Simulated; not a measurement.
# NaMgMn2O4: parallel and opposed starts

Does NaMgMn2O4 prefer parallel or opposed moments?

Method: PBE with U = 4 eV on Mn d; plane-wave spin-polarised DFT, collinear, default PAW files, self-consistent single point.

## Step 1: Starting point

The structure is triclinic, space group P-1 (No. 2). The conventional cell has a = 3.152 Å, b = 5.307 Å, c = 5.418 Å, α = 107.30°, β = 91.87°, γ = 92.43°. Nearest to Na lie 6 O at 2.32 to 2.37 Å. Nearest to Mg lie 6 O at 2.12 to 2.27 Å. Nearest to Mn lie 6 O at 2.21 to 2.36 Å. Mn has 6 O at 1.97 to 2.31 Å nearest. O has 3 Mn at 2.00 to 2.36 Å and 2 Mg at 2.13 to 2.27 Å and 1 Na at 2.32 Å nearest. Nearest to O lie 3 Mn at 1.97 to 2.31 Å and 1 Mg at 2.12 Å and 2 Na at 2.33 to 2.37 Å. Farther neighbours and most contacts between anions are not listed.

## Step 2: Start 1: ferro ++

A self-consistent run from these starting moments shows which magnetic state they lead to.

All moments start parallel, the simplest order.

input.yaml

```yaml
crystal:
  lattice:
    - [3.1521790949, 0.0, 0.0]
    - [-0.2248514402, 5.3022158243, 0.0]
    - [-0.1765771869, -1.6204977024, 5.1668155361]
  atoms:
    - { symbol: Na, position: [0.5, 0.5, 0.0] }
    - { symbol: Mg, position: [0.0, 0.5, 0.5] }
    - { symbol: Mn, position: [0.0, 0.0, 0.0], spin: 4.5 }
    - { symbol: Mn, position: [0.5, 0.0, 0.5], spin: 4.5 }
    - { symbol: O, position: [0.499423, 0.241308, 0.277971] }
    - { symbol: O, position: [0.955958, 0.23103, 0.721318] }
    - { symbol: O, position: [0.044042, 0.76897, 0.278682] }
    - { symbol: O, position: [0.500577, 0.758692, 0.722029] }
magnetization:
  spin_polarized: true
kpoints:
  mp_grid: { grid: [8, 6, 6] }
hamiltonian:
  xc: pbe
  hubbard:
    sites: [{ species: Mn, l: d, u_eff: 4.0 }]
    projectors: ortho-atomic
scf:
  occupations: { method: fermi_dirac, width: 0.05 }
checkpoint:
  write: ground.run
  compress: false
  write_wavefunctions: false
  write_every: 100000
```

Run with:

```console
dft run input.yaml --threads 4 --pin off --max-ram 8192MiB --backend cpu --events-out ev --progress --plain --runs-dir out
```

Then come: start 2: antiferro +−; start 3: antiferro q=(0,1/2,0) +−−+; run 4 (antiferro q=(1/2,0,0) +−+−); run 5 (antiferro q=(0,1/2,0) +−−+); start 6: antiferro +−; order 7, typed as ferro ++; energies of the orders; do the couplings give these energies?. Settings of the main run: cutoff 420 eV, 8×6×6 k-mesh, Fermi-Dirac occupations, smearing width 0.05 eV, start orbitals atoms, PAW set soft 2.

In doubt: warnings of the run leave room for a lower electronic state (in some of the runs), so energies may not be the lowest and differences between runs may mislead; couplings from runs with rigid moments are approximate, which bears on exchange couplings and what follows from them.

What does the calculation give for the largest site moment in that state?

Of the runs that finished, the antiferromagnetic state from the start «antiferro q=(1/2,0,0) +−+−» lies lowest, with moments up to 4.25 μB, 6.6 meV a magnetic atom below the next, another antiferromagnetic state. The moments on Mn change by no more than 1 % between the orders, so they keep their size. A coupling run on the lowest state with moments reads a negative rotation (-1.2 meV a cell at q = (0.20, 0.00, 0.00) of its cell, a point of a coarse mesh), so another order, collinear or not, may lie lower; for orders in the ranking the self-consistent energies outweigh this reading.

| Property | Result |
| --- | --- |
| lowest state found | antiferromagnetic (started as antiferro q=(1/2,0,0) +−+−) |
| largest site moment in that state | 4.25 μB |
| net moment a cell in that state | 0 μB |
| next state | antiferromagnetic, 6.58 meV a magnetic atom higher |

The couplings rank the orders as the self-consistent runs do; the largest miss is 2.78 meV, on an order at 6.74 meV.

Wall times in the study that this comes from, which may hold more runs than are used here (PBE+U, spin-polarised, NaMgMn2O4, cutoff 420 eV), all on 4 threads of Arm Neoverse V2, shared host:

| run | atoms | k-mesh | runs | wall time |
| --- | --- | --- | --- | --- |
| SCF | 8 | 8×6×6 | 4 | 20 to 28 s each |
| SCF | 16 | 8×3×6 | 2 | 25 s each |
| SCF | 16 | 4×6×6 | 1 | 97 s |
| SCF, exchange couplings and bands, from a saved state | 16 | 4×6×6 | 1 | 9.1 min |

Each time is that of one step. Some steps read the files of earlier runs, which need not all be listed here.

[Logs and program files are shortened in this print: banners, set-up blocks, solver, clock and traceback lines can be left out without a mark of their own.]

[Logs are printed without paths, hosts, clocks, repeated set-up lines and the standing remarks that a program may print on its own settings, such as how far it seeks lower states.]

[Hosts, paths, dates, database ids (printed as entryN), source tags and the programs' standing remarks are cut or masked in the printed files.]

[Where a cell is said to come from a database of computed structures, the database is the Materials Project.]
